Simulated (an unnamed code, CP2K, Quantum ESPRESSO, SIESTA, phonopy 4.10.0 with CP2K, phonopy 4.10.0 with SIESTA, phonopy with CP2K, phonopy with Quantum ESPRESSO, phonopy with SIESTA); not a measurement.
# NiTe2 (Melonite): modes at Γ in several programs, part 2 of 2

Is this structure of NiTe2 (Melonite) stable at the zone centre, and do the programs agree?

Quantum ESPRESSO 7.5; DFT LDA, scalar-relativistic, plane waves, JTH PAW pseudopotentials (first level; the others are named where they enter).

So far, highest optical zone-centre mode (no LO-TO term) (cm⁻¹): step 5 (force constants by phonopy, Quantum ESPRESSO LDA (own cell)) 237.

The database entry behind the starting cell differs from later determinations by our own check (c about 0.7 % long), so it need not match the best structure at ambient conditions.

## 8. Force constants by phonopy, SIESTA LDA SZP (own cell)

Level of this step: DFT LDA, numerical atomic orbitals (SZP), PseudoDojo norm-conserving pseudopotentials converted to PSML (phonopy 4.10.0 with SIESTA).

phonons.py reads:

```python
import numpy as np
import phonopy

ph = phonopy.load('phonopy_disp.yaml', produce_fc=False, is_nac=False)
f = np.load('forces.npy')
ph.forces = f - f.mean(axis=1, keepdims=True)
ph.produce_force_constants()
ph.symmetrize_force_constants()
ph.run_qpoints([[0, 0, 0]])
print('THz', np.round(ph.qpoints.frequencies[0], 3))
ph.set_irreps([0, 0, 0], degeneracy_tolerance=0.05)
ph.show_irreps()
```

Launch:

```console
$ python phonons.py
```

The log of the run:

```text
THz [-0.     0.     0.     3.339  3.339  5.26   6.498  7.109  7.109]

-------------------------------
  Irreducible representations
-------------------------------
q-point: [0. 0. 0.]
Point group: -3m
Point group at q-point: -3m

Original rotation matrices:

     1         2         3         4         5         6
 --------  --------  --------  --------  --------  --------
  1  0  0  -1  0  0   0 -1  0   0  1  0  -1  1  0   1 -1  0
  0  1  0   0 -1  0   1 -1  0  -1  1  0  -1  0  0   1  0  0
  0  0  1   0  0 -1   0  0  1   0  0 -1   0  0  1   0  0 -1

     7         8         9        10        11        12
 --------  --------  --------  --------  --------  --------
  0  1  0   0 -1  0   1 -1  0  -1  1  0  -1  0  0   1  0  0
  1  0  0  -1  0  0   0 -1  0   0  1  0  -1  1  0   1 -1  0
  0  0 -1   0  0  1   0  0 -1   0  0  1   0  0 -1   0  0  1

Transformation matrix:

 1.000  0.000  0.000
 0.000  1.000  0.000
 0.000  0.000  1.000

Rotation matrices after transformation matrix:

     E         i        C3        S6        C3        S6
 --------  --------  --------  --------  --------  --------
  1  0  0  -1  0  0   0 -1  0   0  1  0  -1  1  0   1 -1  0
  0  1  0   0 -1  0   1 -1  0  -1  1  0  -1  0  0   1  0  0
  0  0  1   0  0 -1   0  0  1   0  0 -1   0  0  1   0  0 -1

    C2'       sgd       C2'       sgd       C2'       sgd
 --------  --------  --------  --------  --------  --------
  0  1  0   0 -1  0   1 -1  0  -1  1  0  -1  0  0   1  0  0
  1  0  0  -1  0  0   0 -1  0   0  1  0  -1  1  0   1 -1  0
  0  0 -1   0  0  1   0  0 -1   0  0  1   0  0 -1   0  0  1

Character table:

  1 (  -0.000): Not found. Try adjusting tolerance value in IRREPS.
    ( 3,   0.0) ( 3, 180.0) ( 0,   0.0) ( 0,   0.0) ( 0,   0.0) ( 0,   0.0)
    ( 1, 180.0) ( 1,   0.0) ( 1, 180.0) ( 1,   0.0) ( 1, 180.0) ( 1,   0.0)

  4 (   3.339): Eg
    ( 2,   0.0) ( 2,   0.0) ( 1, 180.0) ( 1, 180.0) ( 1, 180.0) ( 1, 180.0)
    ( 0,   0.0) ( 0,   0.0) ( 0,   0.0) ( 0,   0.0) ( 0,   0.0) ( 0,   0.0)

  6 (   5.260): A1g
    ( 1,   0.0) ( 1,   0.0) ( 1,   0.0) ( 1,   0.0) ( 1,   0.0) ( 1,   0.0)
    ( 1,   0.0) ( 1,   0.0) ( 1,   0.0) ( 1,   0.0) ( 1,   0.0) ( 1,   0.0)

  7 (   6.498): A2u
    ( 1,   0.0) ( 1, 180.0) ( 1,   0.0) ( 1, 180.0) ( 1,   0.0) ( 1, 180.0)
    ( 1, 180.0) ( 1,   0.0) ( 1, 180.0) ( 1,   0.0) ( 1, 180.0) ( 1,   0.0)

  8 (   7.109): Eu
    ( 2,   0.0) ( 2, 180.0) ( 1, 180.0) ( 1,   0.0) ( 1, 180.0) ( 1,   0.0)
    ( 0,   0.0) ( 0,   0.0) ( 0,   0.0) ( 0,   0.0) ( 0,   0.0) ( 0,   0.0)
```

Worked out from the results:

```
highest optical zone-centre mode (no LO-TO term) : 237.2 cm⁻¹
lowest optical zone-centre mode                  : 111.4 cm⁻¹
```

No LO-TO term; unit eigenvectors of the mass-weighted matrix. Modes at Γ, with each element's share of the kinetic energy:

| mode | frequency (cm⁻¹) | Ni % | Te % |
| --- | --- | --- | --- |
| 1 | 0.0 | 19 | 81 |
| 2 | 0.0 | 19 | 81 |
| 3 | 0.0 | 19 | 81 |
| 4 | 111.4 | 0 | 100 |
| 5 | 111.4 | 0 | 100 |
| 6 | 175.4 | 0 | 100 |
| 7 | 216.8 | 81 | 19 |
| 8 | 237.2 | 81 | 19 |
| 9 | 237.2 | 81 | 19 |

Displacements in mode 4 (111.4 cm⁻¹), the largest set to 1:
```
Ni1  0.00  0.00  0.00
Te2  0.15  1.00  0.00
Te3 -0.15 -1.00  0.00
```

Displacements in mode 9 (237.2 cm⁻¹), the largest set to 1:
```
Ni1  1.00  0.00  0.00
Te2 -0.23  0.00  0.00
Te3 -0.23  0.00  0.00
```

The highest optical mode goes from 236.8 cm⁻¹ in the first level to 237.2 cm⁻¹, in a cell 0.3 % larger.

## 9. The two compared: Quantum ESPRESSO LDA JTH PAW 50 (own cell) and SIESTA LDA SZP (own cell)

Modes are matched by rank at each shared wavevector, so modes of unlike symmetry can be paired where their order differs.

Numbers from this step:

```yaml
root_mean_square_difference: 12.28 cm⁻¹
largest_difference: 20.2 cm⁻¹
```

Mode numbers are those of the first run; the acoustic modes at Γ are left out. Frequencies side by side, by row:

| q (reciprocal lattice) | mode | Quantum ESPRESSO LDA JTH PAW 50 (own cell) (cm⁻¹) | SIESTA LDA SZP (own cell) (cm⁻¹) |
| --- | --- | --- | --- |
| 0 0 0 | 4 | 95.66 | 111.4 |
| 0 0 0 | 5 | 95.66 | 111.4 |
| 0 0 0 | 6 | 155.2 | 175.4 |
| 0 0 0 | 7 | 218.5 | 216.8 |
| 0 0 0 | 8 | 236.8 | 237.2 |
| 0 0 0 | 9 | 236.8 | 237.2 |

The largest difference on the solved modes is 20.2 cm⁻¹, 8.5 % of the first level's highest frequency, between 155 and 175 cm⁻¹ as paired by rank.

## 10. Relaxing the atoms, CP2K LDA DZVP-MOLOPT-SR-GTH

The cell is kept, and the atoms are brought to rest at this level, so that the force constants belong to its own geometry. Gaussian orbitals (DZVP-MOLOPT-SR-GTH) carry the states and a plane-wave grid the density; both limit the forces.

This step: DFT LDA, Gaussian and plane waves, DZVP-MOLOPT-SR-GTH basis, GTH pseudopotentials (CP2K 2026.2).

relax.py reads:

```python
import os
import numpy as np
from ase.io import read, write
from ase.units import Rydberg
from ase.calculators.cp2k import CP2K
from ase.constraints import FixSymmetry
from ase.optimize import BFGS

INP = '''&FORCE_EVAL
 &DFT
  &XC
   &XC_FUNCTIONAL PADE
   &END
  &END
  &MGRID
   REL_CUTOFF 60
  &END
  &QS
   EPS_DEFAULT 1E-12
  &END
  &KPOINTS
   SCHEME MONKHORST-PACK 12 12 8
   GAMMA_CENTERED T
  &END
  &SCF
   EPS_SCF 2E-8
   SCF_GUESS ATOMIC
   ADDED_MOS 8
   &DIAGONALIZATION
   &END
   &MIXING
    METHOD BROYDEN_MIXING
    ALPHA 0.2
    NBUFFER 10
   &END
   &SMEAR
    METHOD FERMI_DIRAC
    ELECTRONIC_TEMPERATURE 1160
   &END
  &END
 &END
&END'''

def calculator(label):
    return CP2K(command='mpirun -n 4 cp2k.psmp -s', label=label, xc=None, basis_set='DZVP-MOLOPT-SR-GTH', basis_set_file='BASIS_MOLOPT',
                potential_file='GTH_POTENTIALS', pseudo_potential='GTH-PADE', cutoff=1200 * Rydberg, max_scf=200,
                stress_tensor=False, print_level='MEDIUM', inp=INP)

atoms = read('POSCAR')
atoms.set_constraint(FixSymmetry(atoms, symprec=1e-3))
atoms.calc = calculator('relax')
opt = BFGS(atoms, trajectory='relax.traj')
if not opt.run(fmax=0.002, steps=80):
    raise RuntimeError('relaxation not converged')
print('cell', atoms.cell.cellpar().round(4), 'volume per atom', round(atoms.get_volume() / len(atoms), 4))
```

POSCAR reads:

```
Ni Te
 1.0000000000000000
     3.7995260855997230    0.0000000000000000    0.0000000000000000
    -1.8997630677998616    3.2904860980372503    0.0000000000000000
     0.0000000000000000    0.0000000000000000    5.0454089999999994
 Ni  Te 
   1   2
Direct
  0.0000000000000000  0.0000000000000000  0.0000000000000000
  0.3333333333333333  0.6666666666666666  0.2566604000000001
  0.6666666666666666  0.3333333333333333  0.7433396000000001
```

Launch:

```console
$ python relax.py
```

The log of the run:

```text
[clock times left out]
Step          Energy          fmax
BFGS:    0    -5053.458035        0.001916
cell [  3.7995   3.7995   5.0454  90.      90.     120.    ] volume per atom 21.0264
```

Hardly anything moved in the relaxation; the energy changed by under 0.2 meV an atom.

Worked out from the results:

* volume per atom: 21.03 Å³

The free energy falls by 0.0 meV an atom, and the optimiser's largest gradient ends at 0.002 eV/Å.

## 11. Displaced cells, CP2K LDA DZVP-MOLOPT-SR-GTH

forces.py reads:

```python
import os
import numpy as np
from ase.io import read, write
from ase.units import Rydberg
from ase.calculators.cp2k import CP2K
from glob import glob

INP = '''&FORCE_EVAL
 &DFT
  &XC
   &XC_FUNCTIONAL PADE
   &END
  &END
  &MGRID
   REL_CUTOFF 60
  &END
  &QS
   EPS_DEFAULT 1E-12
  &END
  &KPOINTS
   SCHEME MONKHORST-PACK 12 12 8
   GAMMA_CENTERED T
  &END
  &SCF
   EPS_SCF 2E-8
   SCF_GUESS ATOMIC
   ADDED_MOS 8
   &DIAGONALIZATION
   &END
   &MIXING
    METHOD BROYDEN_MIXING
    ALPHA 0.2
    NBUFFER 10
   &END
   &SMEAR
    METHOD FERMI_DIRAC
    ELECTRONIC_TEMPERATURE 1160
   &END
  &END
 &END
&END'''

def calculator(label):
    return CP2K(command='mpirun -n 4 cp2k.psmp -s', label=label, xc=None, basis_set='DZVP-MOLOPT-SR-GTH', basis_set_file='BASIS_MOLOPT',
                potential_file='GTH_POTENTIALS', pseudo_potential='GTH-PADE', cutoff=1200 * Rydberg, max_scf=200,
                stress_tensor=False, print_level='MEDIUM', inp=INP)

forces = []
for name in sorted(glob('POSCAR-*')):
    atoms = read(name, format='vasp')
    atoms.calc = calculator(name.replace('POSCAR', 'disp'))
    forces.append(atoms.get_forces())
    print(name, 'energy', round(atoms.get_potential_energy(), 6), 'eV  largest force', round(float(abs(forces[-1]).max()), 5), 'eV/A', flush=True)
    atoms.calc.close()
np.save('forces.npy', np.array(forces))
```

POSCAR reads:

```
Ni Te
 1.0000000000000000
     3.7995260855997222    0.0000000000000000    0.0000000000000000
    -1.8997630177998612    3.2904861269047627    0.0000000000000000
     0.0000000000000000    0.0000000000000000    5.0454089999999994
 Ni  Te 
   1   2
Direct
  0.0000000000000000  0.0000000000000000  0.0000000000000000
  0.3333333333333333  0.6666666666666666  0.2566604000000001
  0.6666666666666666  0.3333333333333333  0.7433396000000001
```

displace.py reads:

```python
import phonopy
from phonopy.interface.calculator import read_crystal_structure, write_supercells_with_displacements

cell, info = read_crystal_structure('POSCAR', interface_mode='vasp')
ph = phonopy.Phonopy(cell, supercell_matrix=[1, 1, 1], primitive_matrix='P')
ph.generate_displacements(distance=0.03)
write_supercells_with_displacements('vasp', ph.supercell, ph.supercells_with_displacements)
ph.save('phonopy_disp.yaml')
print(len(ph.supercells_with_displacements), 'displaced supercells of', len(ph.supercell), 'atoms')
```

Launch:

```console
$ python displace.py
$ python forces.py
```

The log of the run:

```text
POSCAR-001 energy -5053.454104 eV  largest force 0.1966 eV/A
POSCAR-002 energy -5053.455131 eV  largest force 0.18434 eV/A
POSCAR-003 energy -5053.454898 eV  largest force 0.1977 eV/A
```

Numbers from this step:

| Property | Result |
| --- | --- |
| net force left over, by displaced cell | 1.90e-4, 0, 0 eV/Å |

The largest force components lie between 0.18 and 0.20 eV/Å.

## 12. Force constants by phonopy, CP2K LDA DZVP-MOLOPT-SR-GTH

phonons.py is that of step 8.

Launch:

```console
$ python phonons.py
```

The log of the run:

```text
THz [-0.     0.     0.     2.846  2.846  4.762  6.483  6.999  6.999]

-------------------------------
  Irreducible representations
-------------------------------
q-point: [0. 0. 0.]
Point group: -3m
Point group at q-point: -3m

Original rotation matrices:

     1         2         3         4         5         6
 --------  --------  --------  --------  --------  --------
  1  0  0  -1  0  0   0 -1  0   0  1  0  -1  1  0   1 -1  0
  0  1  0   0 -1  0   1 -1  0  -1  1  0  -1  0  0   1  0  0
  0  0  1   0  0 -1   0  0  1   0  0 -1   0  0  1   0  0 -1

     7         8         9        10        11        12
 --------  --------  --------  --------  --------  --------
[...]
Transformation matrix:

 1.000 -0.000  0.000
 0.000  1.000  0.000
 0.000  0.000  1.000

Rotation matrices after transformation matrix:

     E         i        C3        S6        C3        S6
 --------  --------  --------  --------  --------  --------
[...]
C2'       sgd       C2'       sgd       C2'       sgd
 --------  --------  --------  --------  --------  --------
[...]
1  0  0  -1  0  0   0 -1  0   0  1  0  -1  1  0   1 -1  0
  0  0 -1   0  0  1   0  0 -1   0  0  1   0  0 -1   0  0  1

Character table:

  1 (  -0.000): Not found. Try adjusting tolerance value in IRREPS.
    ( 3,   0.0) ( 3, 180.0) ( 0,   0.0) ( 0,   0.0) ( 0,   0.0) ( 0,   0.0)
    ( 1, 180.0) ( 1,   0.0) ( 1, 180.0) ( 1,   0.0) ( 1, 180.0) ( 1,   0.0)

  4 (   2.846): Eg
    ( 2,   0.0) ( 2,   0.0) ( 1, 180.0) ( 1, 180.0) ( 1, 180.0) ( 1, 180.0)
[...]
6 (   4.762): A1g
[...]
7 (   6.483): A2u
[...]
8 (   6.999): Eu
    ( 2,   0.0) ( 2, 180.0) ( 1, 180.0) ( 1,   0.0) ( 1, 180.0) ( 1,   0.0)
    ( 0,   0.0) ( 0,   0.0) ( 0,   0.0) ( 0,   0.0) ( 0,   0.0) ( 0,   0.0)
```

Numbers from this step:

* highest optical zone-centre mode (no LO-TO term): 233.5 cm⁻¹
* lowest optical zone-centre mode: 94.93 cm⁻¹

No LO-TO term; unit eigenvectors of the mass-weighted matrix. Modes at Γ, with each element's share of the kinetic energy:

| mode | frequency (cm⁻¹) | Ni % | Te % |
| --- | --- | --- | --- |
| 1 | 0.0 | 19 | 81 |
| 2 | 0.0 | 19 | 81 |
| 3 | 0.0 | 19 | 81 |
| 4 | 94.9 | 0 | 100 |
| 5 | 94.9 | 0 | 100 |
| 6 | 158.8 | 0 | 100 |
| 7 | 216.2 | 81 | 19 |
| 8 | 233.5 | 81 | 19 |
| 9 | 233.5 | 81 | 19 |

The highest optical mode goes from 237 cm⁻¹ in the first level to 233 cm⁻¹ in the same cell.

## 13. The two compared: Quantum ESPRESSO LDA JTH PAW 50 (own cell) and CP2K LDA DZVP-MOLOPT-SR-GTH 1200

Modes are paired by rank here, not by symmetry.

Numbers from this step:

```
root-mean-square difference : 2.61 cm⁻¹
largest difference          : 3.58 cm⁻¹
```

Mode numbers are those of the first run; the acoustic modes at Γ are left out. Frequencies side by side, by row:

| q (reciprocal lattice) | mode | Quantum ESPRESSO LDA JTH PAW 50 (own cell) (cm⁻¹) | CP2K LDA DZVP-MOLOPT-SR-GTH 1200 (cm⁻¹) |
| --- | --- | --- | --- |
| 0 0 0 | 4 | 95.66 | 94.93 |
| 0 0 0 | 5 | 95.66 | 94.93 |
| 0 0 0 | 6 | 155.2 | 158.8 |
| 0 0 0 | 7 | 218.5 | 216.2 |
| 0 0 0 | 8 | 236.8 | 233.5 |
| 0 0 0 | 9 | 236.8 | 233.5 |

The largest difference on the solved modes is 3.6 cm⁻¹, 1.5 % of the first level's highest frequency, between 155 and 159 cm⁻¹ as paired by rank.

## 14. The ladder

Results are set side by side.

Optical modes at the zone centre, no LO-TO term. Levels:

| level | volume (Å³/atom) | highest (cm⁻¹) | median (cm⁻¹) | lowest optical (cm⁻¹) | imaginary modes |
| --- | --- | --- | --- | --- | --- |
| Quantum ESPRESSO LDA JTH PAW 50 (own cell) | 21.03 | 236.8 | 186.9 | 95.7 | 0 |
| SIESTA LDA SZP (own cell) | 21.09 | 237.2 | 196.1 | 111.4 | 0 |
| CP2K LDA DZVP-MOLOPT-SR-GTH 1200 | 21.03 | 233.5 | 187.5 | 94.9 | 0 |

The highest mode spans 233.5 to 237.2 cm⁻¹ over the rows.

## 15. Results

```json
{
 "space group after relaxation": "P-3m1",
 "highest and lowest optical mode, Quantum ESPRESSO LDA JTH PAW 50 (own cell)": "237 and 96 cm⁻¹",
 "highest and lowest optical mode, SIESTA LDA SZP (own cell)": "237 and 111 cm⁻¹",
 "highest and lowest optical mode, CP2K LDA DZVP-MOLOPT-SR-GTH 1200": "234 and 95 cm⁻¹",
 "highest optical zone-centre mode (no LO-TO term) (first level)": "236.8 cm⁻¹"
}
```

In words: With Quantum ESPRESSO LDA the optical modes of NiTe2 (Melonite) at the zone centre run from 96 to 237 cm⁻¹, so it is stable at Γ. In the first level's cell, CP2K LDA DZVP-MOLOPT-SR-GTH 1200 misses Quantum ESPRESSO LDA JTH PAW 50 by 1.1 % of its highest frequency (root mean square). Each in its own relaxed cell, SIESTA LDA SZP misses Quantum ESPRESSO LDA JTH PAW 50 by 5.2 % of its highest frequency (root mean square). SIESTA LDA SZP (own cell) and CP2K LDA DZVP-MOLOPT-SR-GTH 1200 stand 5.0 % apart by the same measure. Where modes are paired by rank, a crossing of modes can hide larger changes than these shares show. No row of the table has an imaginary mode at the zone centre; other wavevectors were not solved. These are harmonic frequencies at zero temperature: anharmonic shifts and linewidths and thermal expansion are left out. Spin-orbit coupling is left out, which can matter for the heavy elements here. In a metal the frequencies hang on the k mesh and the smearing, most of all near Kohn anomalies. The runs are without spin polarisation, although the cell has an odd electron count or an open d or f shell, so a magnetic state was not tested. The unnamed code's run uses PAW files made for PBE under another functional. The electrons are smeared by 0.0999611 and 0.1 eV in the forces, which acts like an electron temperature; in a metal or semimetal, modes can move by several per cent with it and with the k mesh.

[Host names and launcher messages were left out of these logs when they were recorded.]

[Logs are printed without paths, hosts, clocks, repeated set-up lines and the standing remarks that a program may print on its own settings, such as how far it seeks lower states.]

[Hosts, paths, dates, database ids (printed as entryN), source tags and the programs' standing remarks are cut or masked in the printed files.]
